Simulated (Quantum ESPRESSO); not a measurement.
# Collinear magnetic orders of LaCo2P2 with Quantum ESPRESSO, part 2 of 3

Does LaCo2P2 prefer parallel or opposed moments, or none?

Quantum ESPRESSO 7.5; PBE; plane waves with GBRV 1.5 PBE potentials, no spin-orbit coupling.

So far, absolute magnetization (μB): step 2 (run 1 (ferro ++)) 1.17.

### 3. Run 2, typed as antiferro +−

The input, pw.in:

```
&CONTROL
  calculation = 'scf'
  prefix = 'pwscf'
  outdir = './tmp'
  pseudo_dir = './pseudo'
  disk_io = 'nowf'
/
&SYSTEM
  ibrav = 0
  celldm(1) = 8
  nat = 5
  ntyp = 4
  ecutwfc = 40
  ecutrho = 280
  nbnd = 37
  occupations = 'smearing'
  smearing = 'fd'
  degauss = 0.00367493
  nspin = 2
  starting_magnetization(1) = 0
  starting_magnetization(2) = 0.1176
  starting_magnetization(3) = -0.1176
  starting_magnetization(4) = 0
/
&ELECTRONS
  conv_thr = 1d-08
  electron_maxstep = 150
  mixing_beta = 0.3
/
ATOMIC_SPECIES
La    138.9055 la_pbe_v1.uspp.F.UPF
Co1    58.9332 co_pbe_v1.2.uspp.F.UPF
Co2    58.9332 co_pbe_v1.2.uspp.F.UPF
P      30.9738 p_pbe_v1.5.uspp.F.UPF
CELL_PARAMETERS alat
  -0.4488546757941    0.4488546757941    1.3008520395518
   0.4488546757941   -0.4488546757941    1.3008520395518
   0.4488546757941    0.4488546757941   -1.3008520395518
ATOMIC_POSITIONS crystal
La      0.0000000000    0.0000000000    0.0000000000
Co1     0.7500000000    0.2500000000    0.5000000000
Co2     0.2500000000    0.7500000000    0.5000000000
P       0.3503490900    0.3503490900    0.0000000000
P       0.6496509100    0.6496509100    0.0000000000
K_POINTS automatic
12 12 12 0 0 0
```

Launch:

```sh
$ OMP_NUM_THREADS=1 mpirun -n 4 pw.x -nk 4 -in pw.in > pw.out
```

The log of the run:

```text
[banner, memory and clock lines left out]
Program PWSCF v.7.5 starts

     Message from routine setup:
     using ibrav=0 with symmetry is DISCOURAGED, use correct ibrav instead

     bravais-lattice index     =            0
     lattice parameter (alat)  =       8.0000  a.u.
     unit-cell volume          =     536.7467 (a.u.)^3
     number of atoms/cell      =            5
     number of atomic types    =            4
     number of electrons       =        55.00
     number of Kohn-Sham states=           37
     kinetic-energy cutoff     =      40.0000  Ry
     charge density cutoff     =     280.0000  Ry
     scf convergence threshold =      1.0E-08
     mixing beta               =       0.3000
     number of iterations used =            8  plain     mixing
     Exchange-correlation=  SLA  PW   PBX  PBC
                           (   1   4   3   4   0   0   0)

     celldm(1)=   8.000000  celldm(2)=   0.000000  celldm(3)=   0.000000
     celldm(4)=   0.000000  celldm(5)=   0.000000  celldm(6)=   0.000000

     crystal axes: (cart. coord. in units of alat)
               a(1) = (  -0.448855   0.448855   1.300852 )
               a(2) = (   0.448855  -0.448855   1.300852 )
               a(3) = (   0.448855   0.448855  -1.300852 )

     reciprocal axes: (cart. coord. in units 2 pi/alat)
               b(1) = ( -0.000000  1.113946  0.384363 )
               b(2) = (  1.113946 -0.000000  0.384363 )
               b(3) = (  1.113946  1.113946  0.000000 )

     PseudoPot. # 1 for La read from file:
     la_pbe_v1.uspp.F.UPF
     Pseudo is Ultrasoft + core correction, Zval = 11.0

     PseudoPot. # 2 for Co read from file:
     co_pbe_v1.2.uspp.F.UPF
     Pseudo is Ultrasoft + core correction, Zval = 17.0

     PseudoPot. # 3 for Co read from file:
     co_pbe_v1.2.uspp.F.UPF
     Pseudo is Ultrasoft + core correction, Zval = 17.0

     PseudoPot. # 4 for P  read from file:
     p_pbe_v1.5.uspp.F.UPF
     Pseudo is Ultrasoft + core correction, Zval =  5.0

     atomic species   valence    mass     pseudopotential
     La               11.00   138.90550     La( 1.00)
     Co1              17.00    58.93320     Co( 1.00)
     Co2              17.00    58.93320     Co( 1.00)
     P                 5.00    30.97380     P ( 1.00)

     Starting magnetic structure
     atomic species   magnetization
     La              0.000
     Co1             0.118
     Co2            -0.118
     P               0.000

      8 Sym. Ops. (no inversion) found

   Cartesian axes

     site n.     atom                  positions (alat units)
         1        La     tau(   1) = (   0.0000000   0.0000000   0.0000000  )
         2        Co1    tau(   2) = (   0.0000000   0.4488547   0.6504260  )
         3        Co2    tau(   3) = (   0.4488547   0.0000000   0.6504260  )
         4        P      tau(   4) = (  -0.0000000   0.0000000   0.9115047  )
         5        P      tau(   5) = (  -0.0000000  -0.0000000   1.6901994  )

     number of k points=   163  Fermi-Dirac smearing, width (Ry)=  0.0037

     Number of k-points >= 100: set verbosity='high' to print them.

     Dense  grid:    42319 G-vectors     FFT dimensions: (  64,  64,  64)

     Smooth grid:    18365 G-vectors     FFT dimensions: (  48,  48,  48)

     Check: negative core charge=   -0.000019
     Generating pointlists ...
     new r_m :   0.3072 (alat units)  2.4574 (a.u.) for type    1
     new r_m :   0.2142 (alat units)  1.7136 (a.u.) for type    2
     new r_m :   0.2142 (alat units)  1.7136 (a.u.) for type    3
     new r_m :   0.2142 (alat units)  1.7136 (a.u.) for type    4

     Initial potential from superposition of free atoms

     starting charge      52.9676, renormalised to      55.0000

     negative rho (up, down):  3.651E-02 3.651E-02
     Starting wfcs are   54 randomized atomic wfcs

     Self-consistent Calculation

     iteration #  1     ecut=    40.00 Ry     beta= 0.30
     Davidson diagonalization with overlap
     ethr =  1.00E-02,  avg # of iterations =  3.3

     negative rho (up, down):  9.479E-03 9.457E-03

     total energy              =    -717.81932491 Ry
     estimated scf accuracy    <      32.39181962 Ry

     total magnetization       =    -0.00 Bohr mag/cell
     absolute magnetization    =     2.62 Bohr mag/cell

     iteration #  2     ecut=    40.00 Ry     beta= 0.30
     Davidson diagonalization with overlap
     ethr =  1.00E-02,  avg # of iterations =  4.7

     negative rho (up, down):  1.166E-02 1.163E-02

     total energy              =    -730.28052096 Ry
     estimated scf accuracy    <      42.91407666 Ry

     total magnetization       =    -0.00 Bohr mag/cell
     absolute magnetization    =     0.20 Bohr mag/cell

     [... further iterations left out ...]

     iteration # 27     ecut=    40.00 Ry     beta= 0.30
     Davidson diagonalization with overlap
     ethr =  1.44E-10,  avg # of iterations =  4.0

     negative rho (up, down):  2.316E-02 2.316E-02

     total energy              =    -730.93996908 Ry
     estimated scf accuracy    <       0.00000002 Ry

     total magnetization       =    -0.00 Bohr mag/cell
     absolute magnetization    =     0.00 Bohr mag/cell

     iteration # 28     ecut=    40.00 Ry     beta= 0.30
     Davidson diagonalization with overlap
     ethr =  3.90E-11,  avg # of iterations =  3.0

     negative rho (up, down):  2.317E-02 2.317E-02

     Magnetic moment per site  (integrated on atomic sphere of radius R)
     atom   1 (R=0.307)  charge=  8.3874  magn=  0.0000
     atom   2 (R=0.214)  charge= 15.0482  magn= -0.0007
     atom   3 (R=0.214)  charge= 15.0483  magn=  0.0005
     atom   4 (R=0.214)  charge=  2.4857  magn= -0.0000
     atom   5 (R=0.214)  charge=  2.4857  magn= -0.0000

     End of self-consistent calculation

     Number of k-points >= 100: set verbosity='high' to print the bands.

     the Fermi energy is    14.4632 ev

!    total energy              =    -730.93996908 Ry
     estimated scf accuracy    <          6.1E-09 Ry
     smearing contrib. (-TS)   =      -0.00360126 Ry
     internal energy E=F+TS    =    -730.93636783 Ry

     The total energy is F=E-TS. E is the sum of the following terms:
     one-electron contribution =    -530.20906048 Ry
     hartree contribution      =     295.45047674 Ry
     xc contribution           =    -126.89568453 Ry
     ewald contribution        =    -369.28209956 Ry

     total magnetization       =    -0.00 Bohr mag/cell
     absolute magnetization    =     0.00 Bohr mag/cell

     convergence has been achieved in  28 iterations
```

It took 9.9 min on 4 MPI ranks of Arm Neoverse V2, shared host; peak memory 1.3 GiB; 40 min of CPU time.

Spin moment in the atom's sphere by atom:

| atom | spin moment in the atom's sphere (μB) |
| --- | --- |
| La1 | 0.0000 |
| Co2 | -0.0007 |
| Co3 | 0.0005 |
| P4 | 0.0000 |
| P5 | 0.0000 |

Numbers from this step:

| Property | Result |
| --- | --- |
| smearing term TS | 0.04900 eV |
| magnetization | 0 μB |
| absolute magnetization | 0 μB |
| final state | non-magnetic |

Valence density in the ac plane of the conventional cell at fractional y = 0.000, with atoms of La and Co and P within 0.2 Å of it. It is the smooth field of the valence electrons, not physical close to the nuclei.

Ten steps, logarithmic in the rise over the least value, from '0' (0 e/Å³) to '9' (36 e/Å³), each cell a mean:
```
23432222223343
33322222222333
22222222222222
22222222222222
22222456532222
22223699853222
22223689743222
22332334332332
32322222222323
22222222222222
22222222222222
22222222222222
22222222222222
22222222222222
22222222222222
32332222222323
22333456533332
22223699853222
22223689742222
22222334322222
22222222222222
32222222222223
44332222222344
03432222223431
```
Columns run along a (3.8 Å), rows up along c (11.0 Å), edges of the conventional cell, whose origin can differ from the input's. Atoms in or near the plane, at fractional coordinates: La at (0.00, 0.00), Co at (0.50, 0.75), Co at (0.50, 0.25), P at (0.00, 0.35), P at (0.00, 0.65).

### 4. Start 3: antiferro q=(1/2,1/2,1/2) +−+−

This order needs a doubled cell of 10 atoms. The wavevector q is in fractions of the reciprocal vectors of the crystal's primitive cell, as the cells of these inputs are built from it; moments change sign between cells as cos(2π q·R).

The input, pw.in:

```
&CONTROL
  calculation = 'scf'
  prefix = 'pwscf'
  outdir = './tmp'
  pseudo_dir = './pseudo'
  disk_io = 'nowf'
/
&SYSTEM
  ibrav = 0
  celldm(1) = 8
  nat = 10
  ntyp = 4
  ecutwfc = 40
  ecutrho = 280
  nbnd = 70
  occupations = 'smearing'
  smearing = 'fd'
  degauss = 0.00367493
  nspin = 2
  starting_magnetization(1) = 0
  starting_magnetization(2) = 0.1176
  starting_magnetization(3) = -0.1176
  starting_magnetization(4) = 0
/
&ELECTRONS
  conv_thr = 2d-08
  electron_maxstep = 150
  mixing_beta = 0.3
/
ATOMIC_SPECIES
La    138.9055 la_pbe_v1.uspp.F.UPF
Co1    58.9332 co_pbe_v1.2.uspp.F.UPF
Co2    58.9332 co_pbe_v1.2.uspp.F.UPF
P      30.9738 p_pbe_v1.5.uspp.F.UPF
CELL_PARAMETERS alat
  -0.8977093515882    0.8977093515882    2.6017040791036
   0.0000000000000    0.0000000000000    2.6017040791036
   0.0000000000000    0.8977093515882    0.0000000000000
ATOMIC_POSITIONS crystal
La      0.0000000000    0.0000000000    0.0000000000
La      0.5000000000    0.0000000000    0.0000000000
Co1     0.0000000000    0.2500000000    0.5000000000
Co2     0.5000000000    0.2500000000    0.5000000000
Co1     0.5000000000    0.7500000000    0.5000000000
Co2     0.0000000000    0.7500000000    0.5000000000
P       0.0000000000    0.3503490900    0.0000000000
P       0.5000000000    0.3503490900    0.0000000000
P       0.0000000000    0.6496509100    0.0000000000
P       0.5000000000    0.6496509100    0.0000000000
K_POINTS automatic
6 12 12 0 0 0
```

The log of the run:

```text
     [... lines left out ...]
Program PWSCF v.7.5 starts
     [... lines left out ...]
     number of atoms/cell      =           10
     [... lines left out ...]
     number of electrons       =       110.00
     number of Kohn-Sham states=           70
     kinetic-energy cutoff     =      40.0000  Ry
     charge density cutoff     =     280.0000  Ry
     scf convergence threshold =      2.0E-08
     [... lines left out ...]
     16 Sym. Ops., with inversion, found ( 8 have fractional translation)
     [... lines left out ...]
     number of k points=   100  Fermi-Dirac smearing, width (Ry)=  0.0037
     [... lines left out ...]
     iteration # 23     ecut=    40.00 Ry     beta= 0.30
     [... lines left out ...]
     Magnetic moment per site  (integrated on atomic sphere of radius R)
     atom   1 (R=0.307)  charge=  8.3862  magn=  0.0000
     atom   2 (R=0.307)  charge=  8.3862  magn=  0.0000
     atom   3 (R=0.214)  charge= 15.0455  magn=  0.5155
     atom   4 (R=0.214)  charge= 15.0455  magn= -0.5157
     atom   5 (R=0.214)  charge= 15.0455  magn=  0.5155
     atom   6 (R=0.214)  charge= 15.0455  magn= -0.5157
     atom   7 (R=0.214)  charge=  2.4873  magn=  0.0003
     atom   8 (R=0.214)  charge=  2.4873  magn= -0.0003
     atom   9 (R=0.214)  charge=  2.4873  magn= -0.0003
     atom  10 (R=0.214)  charge=  2.4873  magn=  0.0003
     [... lines left out ...]
     the Fermi energy is    14.4238 ev
!    total energy              =   -1461.88707944 Ry
     estimated scf accuracy    <          7.8E-09 Ry
     smearing contrib. (-TS)   =      -0.00368124 Ry
     [... lines left out ...]
     total magnetization       =    -0.00 Bohr mag/cell
     absolute magnetization    =     2.31 Bohr mag/cell
     convergence has been achieved in  23 iterations
```

Wall time 26 min (4 MPI ranks); peak memory 2.4 GiB; 1.7 h of CPU time.

Spin moment in the atom's sphere by atom:

| atom | spin moment in the atom's sphere (μB) |
| --- | --- |
| La1 | 0.000 |
| La2 | 0.000 |
| Co3 | 0.515 |
| Co4 | -0.516 |
| Co5 | 0.515 |
| Co6 | -0.516 |
| P7 | 0.000 |
| P8 | 0.000 |
| P9 | 0.000 |
| P10 | 0.000 |

This step gave:

| Property | Result |
| --- | --- |
| smearing term TS | 0.05009 eV |
| magnetization | 0 μB |
| absolute magnetization | 2.312 μB |
| final state | antiferromagnetic |

### 5. Run 4, typed as antiferro q=(1/2,1/2,1/2) +−−+

This order needs a doubled cell of 10 atoms.

Changes to pw.in since step 4:

```diff
@@ -43,4 +43,4 @@
 Co2     0.5000000000    0.2500000000    0.5000000000
-Co1     0.5000000000    0.7500000000    0.5000000000
-Co2     0.0000000000    0.7500000000    0.5000000000
+Co2     0.5000000000    0.7500000000    0.5000000000
+Co1     0.0000000000    0.7500000000    0.5000000000
 P       0.0000000000    0.3503490900    0.0000000000
```

The log of the run:

```text
     [... lines left out ...]
Program PWSCF v.7.5 starts
     [... lines left out ...]
     number of atoms/cell      =           10
     [... lines left out ...]
     number of electrons       =       110.00
     number of Kohn-Sham states=           70
     kinetic-energy cutoff     =      40.0000  Ry
     charge density cutoff     =     280.0000  Ry
     scf convergence threshold =      2.0E-08
     [... lines left out ...]
     16 Sym. Ops., with inversion, found ( 8 have fractional translation)
     [... lines left out ...]
     number of k points=   100  Fermi-Dirac smearing, width (Ry)=  0.0037
     [... lines left out ...]
     iteration # 29     ecut=    40.00 Ry     beta= 0.30
     [... lines left out ...]
     Magnetic moment per site  (integrated on atomic sphere of radius R)
     atom   1 (R=0.307)  charge=  8.3873  magn=  0.0000
     atom   2 (R=0.307)  charge=  8.3873  magn=  0.0000
     atom   3 (R=0.214)  charge= 15.0479  magn=  0.0003
     atom   4 (R=0.214)  charge= 15.0479  magn= -0.0004
     atom   5 (R=0.214)  charge= 15.0479  magn= -0.0004
     atom   6 (R=0.214)  charge= 15.0479  magn=  0.0003
     atom   7 (R=0.214)  charge=  2.4856  magn= -0.0000
     atom   8 (R=0.214)  charge=  2.4856  magn= -0.0000
     atom   9 (R=0.214)  charge=  2.4856  magn= -0.0000
     atom  10 (R=0.214)  charge=  2.4856  magn= -0.0000
     [... lines left out ...]
     the Fermi energy is    14.4632 ev
!    total energy              =   -1461.87993810 Ry
     estimated scf accuracy    <       0.00000001 Ry
     smearing contrib. (-TS)   =      -0.00720244 Ry
     [... lines left out ...]
     total magnetization       =    -0.00 Bohr mag/cell
     absolute magnetization    =     0.00 Bohr mag/cell
     convergence has been achieved in  29 iterations
```

The job ended after 32 min (4 MPI ranks; peak memory 2.4 GiB).

Numbers from this step:

```
smearing term TS       : 0.09799 eV
magnetization          : 0 μB
absolute magnetization : 0 μB
final state            : non-magnetic
largest moment         : 0 μB
```

[end of part 2 of 3]

[Logs and program files are shortened in this print: banners, set-up blocks, solver, clock and traceback lines can be left out without a mark of their own.]

[Logs are printed without paths, hosts, clocks, repeated set-up lines and the standing remarks that a program may print on its own settings, such as how far it seeks lower states.]

[Hosts, paths, dates, database ids (printed as entryN), source tags and the programs' standing remarks are cut or masked in the printed files.]

[Where a cell is said to come from a database of computed structures, the database is the Materials Project.]
